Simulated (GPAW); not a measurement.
## Energy-loss spectra of InP at finite momentum

Aim: the loss function of InP against energy and momentum transfer, as electron energy-loss or inelastic X-ray scattering sees it. The cell comes from an older database entry, whose edges can differ from later determinations, mostly by under a per cent.

Calculated with GPAW 26.7.0; DFT, LDA, plane-wave PAW (GPAW data sets), scalar-relativistic, RPA, finite momentum transfer.

The database entry behind the starting cell differs from later determinations by our own check (0.1 to 0.3 % short, probably kX units), so it need not match the best structure at ambient conditions.

## 1. Starting point

Symmetry: F-43m, No. 216, cubic system. Conventional cell: a = 5.861 Å, b = 5.861 Å, c = 5.861 Å, α = 90.00°, β = 90.00°, γ = 90.00°. Nearest to In lie 4 P at 2.54 Å. Nearest to P lie 4 In at 2.54 Å. Farther neighbours are not listed.

Coordinates:

```cif
data_structure
_symmetry_space_group_name_H-M 'F-43m'
_symmetry_Int_Tables_number 216
_cell_length_a 5.8610
_cell_length_b 5.8610
_cell_length_c 5.8610
_cell_angle_alpha 90.000
_cell_angle_beta 90.000
_cell_angle_gamma 90.000
_cell_volume 201.33
loop_
_atom_site_label
_atom_site_type_symbol
_atom_site_symmetry_multiplicity
_atom_site_Wyckoff_symbol
_atom_site_fract_x
_atom_site_fract_y
_atom_site_fract_z
_atom_site_occupancy
In1 In 4 a 0.00000 0.00000 0.00000 1
P1 P 4 c 0.25000 0.25000 0.25000 1
```

## 2. Bands for the response

The response needs many more empty bands than the density does.

This step: DFT, LDA, plane-wave PAW (GPAW data sets), scalar-relativistic, bands at fixed density (GPAW 26.7.0).

Input file nscf.py:

```python
from ase.dft.bandgap import bandgap
from gpaw import GPAW, FermiDirac

calc = GPAW('gs.gpw').fixed_density(kpts={'size': (10, 10, 10), 'gamma': True}, nbands=53, convergence={'bands': 47},
                                    occupations=FermiDirac(0.001), txt='nscf.txt')
print('gap (eV)', bandgap(calc, output=None)[0])
print('direct gap (eV)', bandgap(calc, direct=True, output=None)[0])
print('top band over the Fermi level (eV)', min(calc.get_eigenvalues(kpt=k)[46] for k in range(len(calc.get_ibz_k_points()))) - calc.get_fermi_level())
calc.write('full.gpw', mode='all')
```

The run is started by

```sh
$ OMP_NUM_THREADS=1 python nscf.py
```

Numbers of over 12 decimals in the logs are rounded to 6 here.

Output:

```text
Diagonalizing LCAO Hamiltonian
Converting LCAO to pw mode
convergence criteria:
- Maximum integral of absolute [eigenst]ate change: 4e-08 eV^2 / valence electron
maximum number of iterations: 150

SCF iterations
|iter     |      energy | eigst |  dens |
|iter:   1||             | +3.86 |       |
|iter:   2||             | +2.54 |       |
|iter:   3||             | +1.51 |       |
[...]
|iter:  12||             | -6.88 |       |
|iter:  13||             | -7.36 |       |
|iter:  14||             | -7.76c|       |
SCF steps: 14
  __  _  _
 | _ |_)|_||  |
 |__||  | ||/\| - 26.7.0

Versions:
  Python: 3.12.14
  ASE:    3.29.0
  Numpy:  2.5.5
  Scipy:  1.18.1
  Libxc:  7.0.0

Input parameters:
  mode=PW(ecut=500.0),
  convergence={'bands': 47},
  gpts=array([24, 24, 24]),
  kpts=MonkhorstPack(size=(10, 10, 10), gamma=True),
  maxiter=150,
  nbands=53,
  occupations=Occupations(name='fermi-dirac', width=0.001, fixmagmom=False),
  parallel={},
  xc=XC(name='LDA')

--- standard output ---
gap (eV) 0.476970
direct gap (eV) 0.476970
top band over the Fermi level (eV) 38.223092
```

It took 2.5 min on 1 thread of Arm Neoverse N1, shared host; peak memory 0.21 GiB.

This step gave:

| Item | Value |
| --- | --- |
| gap on the k-mesh | 0.4770 eV |
| direct gap on the mesh | 0.4770 eV |

## 3. Loss at finite momentum

At finite momentum transfer the loss function −Im 1/ε shows plasmons and single-particle transitions.

This step: DFT, LDA, plane-wave PAW (GPAW data sets), scalar-relativistic, RPA, finite momentum transfer (GPAW 26.7.0).

Input file eels.py:

```python
import numpy as np
from gpaw.response.df import DielectricFunction

df = DielectricFunction('full.gpw', frequencies={'type': 'nonlinear', 'domega0': 0.03, 'omega2': 8},
                        ecut=50,
                        eta=0.15,
                        nbands=47,
                        txt='df.txt')
for i, q_c in enumerate([[0.1000000000, 0.0000000000, 0.0000000000], [0.2000000000, 0.0000000000, 0.0000000000], [0.3000000000, 0.0000000000, 0.0000000000], [0.4000000000, 0.0000000000, 0.0000000000]]):
    df.get_eels_spectrum(xc='RPA', q_c=np.array(q_c), filename=f'eels_{i}.csv')
```

The run is started by

```sh
$ OMP_NUM_THREADS=1 python eels.py
```

Output:

```text
Using integrator: PointIntegrator
NonLinearFrequencyDescriptor(from 0.000 to 57.067 eV, 482 points)
Nonperiodic BCs:  [False False False]
Using integrator: PointIntegrator
NonLinearFrequencyDescriptor(from 0.000 to 57.067 eV, 482 points)
Nonperiodic BCs:  [False False False]

Calculating chi0 body with:
    Ground state adapter containing:
    Number of spins: 1
    Number of kpoints: 1000
    Number of irreducible kpoints: 47
    Number of completely occupied states: 9
    Number of partially occupied states: 9

    Linear response parametrization:
    q_c: [0.1, 0.0, 0.0]
    Number of frequency points: 482
    Planewave cutoff: 50.0
    Number of bands: 47
    Number of planewaves: 43
    Broadening (eta): 0.15

Integrating chi0 body.

Symmetries of q_c:
    Direct symmetries (Uq -> q): 6
    Indirect symmetries (TUq -> q): 0
In total 6 allowed symmetries.

220 groups of equivalent kpoints. 78.0% reduction.

Integral kind: spectral function
```

Elapsed: 2.5 min, on 1 thread; peak memory 0.27 GiB.

Read-outs, printed or worked out from the files:

```
centre of weight of the strongest loss peak in the window : 14.16 eV
```

The loss function −Im 1/ε(q,E) has structure finer than the step of the table below, so its rows give means over 2.5 eV, whole bins alone (the curve runs from 0 to 36 eV). Peaks (eV: height): q = 0.19 Å⁻¹ 14.13: 2.59; q = 0.37 Å⁻¹ 14.68: 2.26; q = 0.56 Å⁻¹ 15.25: 1.89; q = 0.74 Å⁻¹ 17.50: 1.61.

The momentum lies along (-0.58, 0.58, 0.58); sum at mesh points, not converged in k. The loss function −Im 1/ε(q,E) by energy loss; means over each step:

```csv
energy loss (eV),q = 0.19 Å⁻¹,q = 0.37 Å⁻¹,q = 0.56 Å⁻¹,q = 0.74 Å⁻¹
2.5,0.0350,0.0204,0.0117,0.00867
5.0,0.0910,0.0854,0.0726,0.0596
7.5,0.205,0.190,0.164,0.155
10.0,0.445,0.435,0.391,0.329
12.5,1.42,1.14,0.893,0.669
15.0,1.97,1.90,1.60,1.20
17.5,1.10,1.21,1.37,1.39
20.0,0.840,0.894,0.975,1.10
22.5,0.492,0.515,0.558,0.651
25.0,0.381,0.379,0.390,0.427
27.5,0.321,0.317,0.323,0.347
30.0,0.252,0.258,0.262,0.269
32.5,0.194,0.200,0.202,0.204
```

## 4. Results

* centre of weight of the strongest loss peak in the window (loss at finite momentum, q = 0.19 per Å): 14.2 eV

What this shows: At q = 0.19 Å⁻¹ the loss function has distinct maxima near 14.1 eV and 17.0 eV. Loss at finite momentum: the centre of weight of the main loss peak, taken over the points above half height, moves from 14.2 eV at q = 0.19 Å⁻¹ to 17.3 eV at 0.74 Å⁻¹. Heights and fine structure depend on the k-mesh and the broadening typed. The window ends at 36 eV, and stronger loss can lie above it. Excitons are missing, and the LDA gap sets the onset of loss too low as a rule.

[Machine, clock and banner lines and Python warnings are left out of the logs.]

[Logs are printed without paths, hosts, clocks, repeated set-up lines and the standing remarks that a program may print on its own settings, such as how far it seeks lower states.]

[Hosts, paths, dates, database ids (printed as entryN), source tags and the programs' standing remarks are cut or masked in the printed files.]
